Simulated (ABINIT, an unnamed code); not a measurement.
# PbSe (Clausthalite): G0W0 with ABINIT, start to end, part 2 of 3

Aim: the G0W0 gap of PbSe (Clausthalite) on LDA, step by step.

ABINIT 10.8.3; LDA and many-body steps on it, plane waves. Known limits of the many-body steps: not at the basis limit; model gap, bands may invert with spin-orbit coupling; screening runs away on this mesh; no spin-orbit coupling; coarse k mesh.

So far. Step 2 (Ground state): The gap is direct, at (0.500, 0.000, 0.000).

## 3. Bands along the symmetry lines

Level of this step: DFT, LDA, plane waves, norm-conserving pseudopotentials (ABINIT).

Levels along a band path, at the cheap level, show where the edges lie and whether the meshes to come will hold them.

run.abi reads:

```
acell 3*1.0 Angstrom
rprim 
  -0.000000000000 3.060650000000 3.060650000000
  3.060650000000 -0.000000000000 3.060650000000
  3.060650000000 3.060650000000 -0.000000000000
ntypat 2
znucl 82 34
natom 2
typat 1 2
xred 
  0.000000000000 0.000000000000 0.000000000000
  0.500000000000 0.500000000000 0.500000000000
pp_dirpath "pseudos"
pseudos "Pb.upf, Se.upf"
ecut 48
iscf -2
irdden 1
kptopt 0
nkpt 50
kpt 
  0.00000000 0.00000000 0.00000000
  0.06250000 0.00000000 0.06250000
  0.12500000 0.00000000 0.12500000
  0.18750000 0.00000000 0.18750000
  0.25000000 0.00000000 0.25000000
  0.31250000 0.00000000 0.31250000
  0.37500000 0.00000000 0.37500000
  0.43750000 0.00000000 0.43750000
  0.50000000 0.00000000 0.50000000
  0.51562500 0.03125000 0.51562500
  0.53125000 0.06250000 0.53125000
  0.54687500 0.09375000 0.54687500
  0.56250000 0.12500000 0.56250000
  0.57812500 0.15625000 0.57812500
  0.59375000 0.18750000 0.59375000
  0.60937500 0.21875000 0.60937500
  0.62500000 0.25000000 0.62500000
  0.37500000 0.37500000 0.75000000
  0.32812500 0.32812500 0.65625000
  0.28125000 0.28125000 0.56250000
  0.23437500 0.23437500 0.46875000
  0.18750000 0.18750000 0.37500000
  0.14062500 0.14062500 0.28125000
  0.09375000 0.09375000 0.18750000
  0.04687500 0.04687500 0.09375000
  0.00000000 0.00000000 0.00000000
  0.06250000 0.06250000 0.06250000
  0.12500000 0.12500000 0.12500000
  0.18750000 0.18750000 0.18750000
  0.25000000 0.25000000 0.25000000
  0.31250000 0.31250000 0.31250000
  0.37500000 0.37500000 0.37500000
  0.43750000 0.43750000 0.43750000
  0.50000000 0.50000000 0.50000000
  0.50000000 0.46875000 0.53125000
  0.50000000 0.43750000 0.56250000
  0.50000000 0.40625000 0.59375000
  0.50000000 0.37500000 0.62500000
  0.50000000 0.34375000 0.65625000
  0.50000000 0.31250000 0.68750000
  0.50000000 0.28125000 0.71875000
  0.50000000 0.25000000 0.75000000
  0.50000000 0.21875000 0.71875000
  0.50000000 0.18750000 0.68750000
  0.50000000 0.15625000 0.65625000
  0.50000000 0.12500000 0.62500000
  0.50000000 0.09375000 0.59375000
  0.50000000 0.06250000 0.56250000
  0.50000000 0.03125000 0.53125000
  0.50000000 0.00000000 0.50000000
istwfk *1
nband 30
nbdbuf 2
tolwfr 1e-08
nstep 40
prtwf 0
prtvol 0
indata_prefix "in"
outdata_prefix "out"
tmpdata_prefix "tmp"
```

On the command line:

```
OMP_NUM_THREADS=1 mpirun -n 4 abinit run.abi > log
```

Numbers of over 12 decimals in the logs are rounded to 6 here.

The program printed:

```text
.Version 10.8.3 of ABINIT. v10.8.2 released Aug 2026.

 Symmetries : space group Fm -3 m (#225); Bravais cF (face-center cubic)
[... echo of the input left out ...]
== DATASET  1 ==================================================================
-   mpi_nproc: 4, omp_nthreads: 1 (-1 if OMP is not activated)

--- !DatasetInfo
iteration_state: {dtset: 1, }
dimensions: {natom: 2, nkpt: 50, mband: 30, nsppol: 1, nspinor: 1, nspden: 1, mpw: 6183, }
cutoff_energies: {ecut:  48.0, pawecutdg:  -1.0, }
electrons: {nelect:   4.60000000E+01, charge:   0.00000000E+00, occopt:   1.00000000E+00, tsmear:   1.00000000E-02, }

 Real(R)+Recip(G) space primitive vectors, cartesian coordinates (Bohr,Bohr^-1):
 R(1)=  0.0000000  5.7837903  5.7837903  G(1)= -0.0864485  0.0864485  0.0864485
 R(2)=  5.7837903  0.0000000  5.7837903  G(2)=  0.0864485 -0.0864485  0.0864485
 R(3)=  5.7837903  5.7837903  0.0000000  G(3)=  0.0864485  0.0864485 -0.0864485
 Unit cell volume ucvol=  3.8696136E+02 bohr^3
 Angles (23,13,12)=  6.00000000E+01  6.00000000E+01  6.00000000E+01 degrees

 getcut: wavevector=  0.0000  0.0000  0.0000  ngfft=  54  54  54
         ecut(hartree)=     48.000   => boxcut(ratio)=   2.11753

--- Pseudopotential description ------------------------------------------------
- Pb Generated using ONCVPSP code by D. R. Hamann
- 82.00000  22.00000  180309                  znucl, zion, pspdat
12 -1012 2 -1 1638                            pspcod,pspxc,lmax,lloc,mmax
     nproj     2     2     2
  pspatm : epsatm=   27.30978712
         --- l  ekb(1:nproj) -->
             0   16.851372    2.162897
             1    7.374276    1.238028
             2    3.349308    0.414357
 pspatm: atomic psp has been read  and splines computed

- Se Generated using ONCVPSP code by D. R. Hamann
- 34.00000  24.00000  180309                  znucl, zion, pspdat
12 -1012 2 -1 1198                            pspcod,pspxc,lmax,lloc,mmax
     nproj     2     2     2
  pspatm : epsatm=   25.89836092
         --- l  ekb(1:nproj) -->
[...]
pspatm: atomic psp has been read  and splines computed

--------------------------------------------------------------------------------

================================================================================
 prteigrs : about to open file out_EIG
 Non-SCF case, kpt    1 (  0.00000  0.00000  0.00000), residuals and eigenvalues=
  5.06E-09  2.28E-09  3.44E-09  9.65E-09  3.16E-09  3.05E-09  4.56E-09  7.76E-09
  2.26E-09  3.95E-09  2.75E-09  7.58E-09  7.31E-09  5.67E-09  7.07E-09  1.63E-09
  2.74E-09  5.79E-09  5.18E-09  1.51E-09  3.22E-09  4.17E-09  9.47E-09  2.57E-09
  4.74E-09  1.93E-09  6.07E-09  9.76E-09  8.13E-09  9.53E-05
 -7.3439E+00 -5.1403E+00 -5.1403E+00 -5.1403E+00 -4.8870E+00 -2.7388E+00
 -2.7388E+00 -2.7388E+00 -1.4912E+00 -1.4912E+00 -1.4911E+00 -1.4911E+00
[...]
Non-SCF case, kpt    2 (  0.06250  0.00000  0.06250), residuals and eigenvalues=
[...]
Non-SCF case, kpt    3 (  0.12500  0.00000  0.12500), residuals and eigenvalues=
[...]
Non-SCF case, kpt   49 (  0.50000  0.03125  0.53125), residuals and eigenvalues=
[...]
Non-SCF case, kpt   50 (  0.50000  0.00000  0.50000), residuals and eigenvalues=
[...]
--- !ResultsGS
iteration_state: {dtset: 1, }
comment   : Summary of ground state results
lattice_vectors:
- [ -0.0000000,   5.7837903,   5.7837903, ]
- [  5.7837903,  -0.0000000,   5.7837903, ]
- [  5.7837903,   5.7837903,  -0.0000000, ]
lattice_lengths: [   8.17951,    8.17951,    8.17951, ]
lattice_angles: [ 60.000,  60.000,  60.000, ] # degrees, (23, 13, 12)
lattice_volume:   3.8696136E+02
convergence: {deltae:  0.000E+00, res2:  0.000E+00, residm:  9.967E-09, diffor:  0.000E+00, }
etotal    :  -5.51229886E+02
entropy   :   0.00000000E+00
fermie    :   2.49337712E-01
cartesian_stress_tensor: null
pressure_GPa: null
xred      :
- [  0.0000E+00,   0.0000E+00,   0.0000E+00, Pb]
- [  5.0000E-01,   5.0000E-01,   5.0000E-01, Se]
cartesian_forces: null
force_length_stats: {min: null, max: null, mean: null, }

 Integrated electronic density in atomic spheres:
 ------------------------------------------------
 Atom  Sphere_radius  Integrated_density
[...]
================================================================================

 ----iterations are completed or convergence reached----

 Mean square residual over all n,k,spin=   45.721E-10; max=  99.671E-10
 reduced coordinates (array xred) for    2 atoms
       0.000000000000      0.000000000000      0.000000000000
       0.500000000000      0.500000000000      0.500000000000

 cartesian coordinates (angstrom) at end:
    1      0.000000     0.000000     0.000000
    2      3.060650     3.060650     3.060650
 length scales=  1.889726125908  1.889726125908  1.889726125908 bohr
              =  1.000000000000  1.000000000000  1.000000000000 angstroms
 prteigrs : about to open file out_EIG
 Eigenvalues (hartree) for nkpt=  50  k points:
 kpt#   1, nband= 30, wtk=  1.00000, kpt=  0.0000  0.0000  0.0000 (reduced coord)
[...]
kpt#   2, nband= 30, wtk=  1.00000, kpt=  0.0625  0.0000  0.0625 (reduced coord)
[...]
kpt#   3, nband= 30, wtk=  1.00000, kpt=  0.1250  0.0000  0.1250 (reduced coord)
[...]
kpt#  49, nband= 30, wtk=  1.00000, kpt=  0.5000  0.0313  0.5313 (reduced coord)
[...]
0.44689    0.45361    0.46760    0.67131    0.67906    0.69605
 kpt#  50, nband= 30, wtk=  1.00000, kpt=  0.5000  0.0000  0.5000 (reduced coord)
[...]
-1.49119   -1.49119   -1.49111   -1.49110   -1.49110   -0.36956   -0.36527   -0.36395
  -0.36289   -0.36289   -0.19801   -0.02571    0.06650    0.13148    0.13148    0.38423
   0.45241    0.45241    0.46838    0.66965    0.67451    0.72040

== END DATASET(S) ==============================================================
================================================================================

 -outvars: echo values of variables after computation  --------
            nband          30
             nkpt          50
          spgroup         225
 [... the other variables as echoed above ...]

 Calculation completed.
```

This step gave:

- gap: 0.1888 eV
- k of the valence top: 0.5, 0.5, 0.5
- k of the conduction bottom: 0.5, 0.5, 0.5
- least direct gap: 0.1888 eV

The gap is 0.189 eV, as in the run before at this level.

The electronic bands at the labelled points (eV, zero at the top of the highest filled band):

| point | band 20 | band 21 | band 22 | band 23 | band 24 | band 25 | band 26 | band 27 |
| --- | --- | --- | --- | --- | --- | --- | --- | --- |
| Γ | -6.43 | -1.84 | -1.84 | -1.84 | 4.62 | 4.62 | 4.62 | 6.54 |
| halfway | -7.47 | -2.57 | -2.57 | -1.62 | 2.34 | 4.52 | 4.69 | 4.69 |
| X | -7.48 | -4.98 | -3.21 | -3.21 | 3.67 | 5.53 | 5.53 | 5.96 |
| halfway | -7.70 | -4.87 | -3.07 | -2.97 | 3.82 | 5.03 | 5.26 | 5.80 |
| U | -8.12 | -4.57 | -2.69 | -2.40 | 3.33 | 3.96 | 5.37 | 5.78 |
| jump to K | -8.12 | -4.57 | -2.69 | -2.40 | 3.33 | 3.96 | 5.37 | 5.78 |
| halfway | -7.88 | -2.86 | -1.32 | -0.41 | 1.16 | 2.11 | 4.15 | 7.09 |
| Γ | -6.43 | -1.84 | -1.84 | -1.84 | 4.62 | 4.62 | 4.62 | 6.54 |
| halfway | -7.66 | -1.67 | -1.67 | -1.05 | 2.08 | 2.86 | 2.86 | 6.47 |
| L | -8.87 | -1.41 | -1.41 | 0.00 | 0.19 | 1.64 | 1.64 | 8.46 |
| halfway | -8.55 | -3.23 | -2.86 | -0.79 | 1.31 | 3.38 | 4.05 | 7.58 |
| W | -8.10 | -4.21 | -4.21 | -0.76 | 1.81 | 4.90 | 4.90 | 7.68 |
| halfway | -7.82 | -4.77 | -3.54 | -2.22 | 3.76 | 4.08 | 5.64 | 6.06 |
| X | -7.48 | -4.98 | -3.21 | -3.21 | 3.67 | 5.53 | 5.53 | 5.96 |

The electronic bands as a text plot (rows in eV, shown from -8.0 to 6.2 only):

```
    5.9 | +          ++++ +                                  ++++
    5.3 |  ++     +++++++++                                ++   +
    4.7 |++++++++++     +  +++       ++++              ++++++  +
    4.1 | +     +++      ++   ++++++++  +++           ++     ++
    3.5 |       ++ ++++++++        ++    +++         ++      + ++
    2.9 |                  +     ++++      ++       ++
    2.3 |  ++ ++           +++  +           +++     +       +
    1.8 |    +              ++++ ++            +++++   +++++
    1.2 |                     +++            +++     ++
    0.6 |                                       + +++
    0.0 |                                       *+**
   -0.6 |    *                *****          ***    *******
   -1.2 |  **               *********      **   ****       **
   -1.8 |**** **           ***     *************  ***
   -2.4 |    ***         ***     ****               **       **
   -3.0 |       ***********     *                    **        **
   -3.6 |                   ****                       **    ***
   -4.2 |         *        *                            *****
   -4.7 |          ********                                 *****
   -5.3 |
   -5.9 |
   -6.5 |**                          ******
   -7.1 |  ***                     **      *
   -7.7 |     ***********       ***         *                ****
         Γ           X  U|K            Γ         L        W     X
```

## 4. Empty states on the mesh, 4×4×4 mesh, 55 bands

The sums over transitions need many empty states on a uniform mesh; this step solves for them.

run.abi reads:

```
acell 3*1.0 Angstrom
rprim 
  -0.000000000000 3.060650000000 3.060650000000
  3.060650000000 -0.000000000000 3.060650000000
  3.060650000000 3.060650000000 -0.000000000000
ntypat 2
znucl 82 34
natom 2
typat 1 2
xred 
  0.000000000000 0.000000000000 0.000000000000
  0.500000000000 0.500000000000 0.500000000000
pp_dirpath "pseudos"
pseudos "Pb.upf, Se.upf"
ecut 48
ngkpt 4 4 4
nshiftk 1
shiftk 0 0 0
kptopt 1
chksymbreak 0
iscf -2
irdden 1
istwfk *1
nband 55
nbdbuf 4
tolwfr 1e-09
nstep 60
prtvol 0
indata_prefix "in"
outdata_prefix "out"
tmpdata_prefix "tmp"
```

The program printed:

```text
.Version 10.8.3 of ABINIT. v10.8.2 released Aug 2026.

 Symmetries : space group Fm -3 m (#225); Bravais cF (face-center cubic)
[... echo of the input left out ...]
== DATASET  1 ==================================================================
-   mpi_nproc: 4, omp_nthreads: 1 (-1 if OMP is not activated)

--- !DatasetInfo
iteration_state: {dtset: 1, }
dimensions: {natom: 2, nkpt: 8, mband: 55, nsppol: 1, nspinor: 1, nspden: 1, mpw: 6183, }
cutoff_energies: {ecut:  48.0, pawecutdg:  -1.0, }
electrons: {nelect:   4.60000000E+01, charge:   0.00000000E+00, occopt:   1.00000000E+00, tsmear:   1.00000000E-02, }

 Real(R)+Recip(G) space primitive vectors, cartesian coordinates (Bohr,Bohr^-1):
 R(1)=  0.0000000  5.7837903  5.7837903  G(1)= -0.0864485  0.0864485  0.0864485
 R(2)=  5.7837903  0.0000000  5.7837903  G(2)=  0.0864485 -0.0864485  0.0864485
 R(3)=  5.7837903  5.7837903  0.0000000  G(3)=  0.0864485  0.0864485 -0.0864485
 Unit cell volume ucvol=  3.8696136E+02 bohr^3
 Angles (23,13,12)=  6.00000000E+01  6.00000000E+01  6.00000000E+01 degrees

 getcut: wavevector=  0.0000  0.0000  0.0000  ngfft=  54  54  54
         ecut(hartree)=     48.000   => boxcut(ratio)=   2.11753

--- Pseudopotential description ------------------------------------------------
- Pb Generated using ONCVPSP code by D. R. Hamann
- 82.00000  22.00000  180309                  znucl, zion, pspdat
12 -1012 2 -1 1638                            pspcod,pspxc,lmax,lloc,mmax
     nproj     2     2     2
  pspatm : epsatm=   27.30978712
         --- l  ekb(1:nproj) -->
             0   16.851372    2.162897
             1    7.374276    1.238028
             2    3.349308    0.414357
 pspatm: atomic psp has been read  and splines computed

- Se Generated using ONCVPSP code by D. R. Hamann
- 34.00000  24.00000  180309                  znucl, zion, pspdat
12 -1012 2 -1 1198                            pspcod,pspxc,lmax,lloc,mmax
     nproj     2     2     2
  pspatm : epsatm=   25.89836092
         --- l  ekb(1:nproj) -->
[...]
pspatm: atomic psp has been read  and splines computed

--------------------------------------------------------------------------------

================================================================================
 prteigrs : about to open file out_EIG
 Non-SCF case, kpt    1 (  0.00000  0.00000  0.00000), residuals and eigenvalues=
  4.84E-10  5.42E-10  5.23E-10  3.98E-10  4.75E-10  2.69E-10  2.35E-10  4.73E-10
  3.77E-10  1.54E-10  2.86E-10  5.70E-10  9.07E-10  1.75E-10  2.49E-10  1.37E-10
  7.81E-10  8.79E-10  8.98E-10  8.88E-10  1.30E-10  1.62E-10  4.28E-10  1.47E-10
[...]
2.36E-10  6.04E-10  8.97E-10  5.61E-10  3.44E-05  3.68E-04  4.91E-06
 -7.3439E+00 -5.1403E+00 -5.1403E+00 -5.1403E+00 -4.8870E+00 -2.7388E+00
 -2.7388E+00 -2.7388E+00 -1.4912E+00 -1.4912E+00 -1.4911E+00 -1.4911E+00
 -1.4911E+00 -3.6467E-01 -3.6467E-01 -3.6458E-01 -3.6458E-01 -3.6458E-01
[...]
1.1352E+00  1.1352E+00  1.2478E+00  1.2874E+00  1.2874E+00  1.2874E+00
  1.2991E+00  1.3957E+00  1.3957E+00  1.3957E+00  1.4709E+00  1.4717E+00
  1.4984E+00
 prteigrs : prtvol=0 or 1, do not print more k-points.

--- !ResultsGS
iteration_state: {dtset: 1, }
comment   : Summary of ground state results
lattice_vectors:
- [ -0.0000000,   5.7837903,   5.7837903, ]
- [  5.7837903,  -0.0000000,   5.7837903, ]
- [  5.7837903,   5.7837903,  -0.0000000, ]
lattice_lengths: [   8.17951,    8.17951,    8.17951, ]
lattice_angles: [ 60.000,  60.000,  60.000, ] # degrees, (23, 13, 12)
lattice_volume:   3.8696136E+02
convergence: {deltae:  0.000E+00, res2:  0.000E+00, residm:  9.968E-10, diffor:  0.000E+00, }
etotal    :  -5.51229886E+02
entropy   :   0.00000000E+00
fermie    :   2.49337712E-01
cartesian_stress_tensor: null
pressure_GPa: null
xred      :
- [  0.0000E+00,   0.0000E+00,   0.0000E+00, Pb]
- [  5.0000E-01,   5.0000E-01,   5.0000E-01, Se]
cartesian_forces: null
force_length_stats: {min: null, max: null, mean: null, }

 Integrated electronic density in atomic spheres:
 ------------------------------------------------
 Atom  Sphere_radius  Integrated_density
[...]
================================================================================

 ----iterations are completed or convergence reached----

 Mean square residual over all n,k,spin=   48.933E-11; max=  99.676E-11
 reduced coordinates (array xred) for    2 atoms
       0.000000000000      0.000000000000      0.000000000000
       0.500000000000      0.500000000000      0.500000000000

 cartesian coordinates (angstrom) at end:
    1      0.000000     0.000000     0.000000
    2      3.060650     3.060650     3.060650
 length scales=  1.889726125908  1.889726125908  1.889726125908 bohr
              =  1.000000000000  1.000000000000  1.000000000000 angstroms
 prteigrs : about to open file out_EIG
 Eigenvalues (hartree) for nkpt=   8  k points:
 kpt#   1, nband= 55, wtk=  0.01563, kpt=  0.0000  0.0000  0.0000 (reduced coord)
[...]
0.58291    0.97404    0.97404    0.97404    1.01048    1.01048    1.01048    1.09364
   1.09364    1.09364    1.13518    1.13518    1.24779    1.28735    1.28735    1.28735
   1.29911    1.39567    1.39567    1.39567    1.47089    1.47173    1.49843
 prteigrs : prtvol=0 or 1, do not print more k-points.

== END DATASET(S) ==============================================================
================================================================================

 -outvars: echo values of variables after computation  --------
            nband          55
             nkpt           8
          spgroup         225
 [... the other variables as echoed above ...]

 Calculation completed.
```

Numbers from this step:

| Property | Result |
| --- | --- |
| gap | 0.1888 eV |
| k of the valence top | 0.5, 0, 0 |
| k of the conduction bottom | 0.5, 0, 0 |
| least direct gap | 0.1888 eV |
| k points computed | 8 |
| lowest point of the top converged band, above the valence top | 28.73 eV |

On this mesh the gap is 0.189 eV.

[end of part 2 of 3]

[Paths, hosts, dates, memory and timing lines, banners, echoed tables and standing remarks are left out of the program output.]

[Logs are printed without paths, hosts, clocks, repeated set-up lines and the standing remarks that a program may print on its own settings, such as how far it seeks lower states.]

[Runs of the session that timed out or met a known fault of the program may be left out.]

[Hosts, paths, dates, database ids (printed as entryN), source tags and the programs' standing remarks are cut or masked in the printed files.]

[G0W0 gaps are taken among the corrected bands and points alone; a level outside them can change the order at an edge.]

[Where the unnamed code stands beside ABINIT at settings called matched, ABINIT's density can come from a denser mesh and the files from another edition; pairs whose starting gaps differed by over 0.03 eV were left out, so agreement reads better than it is.]
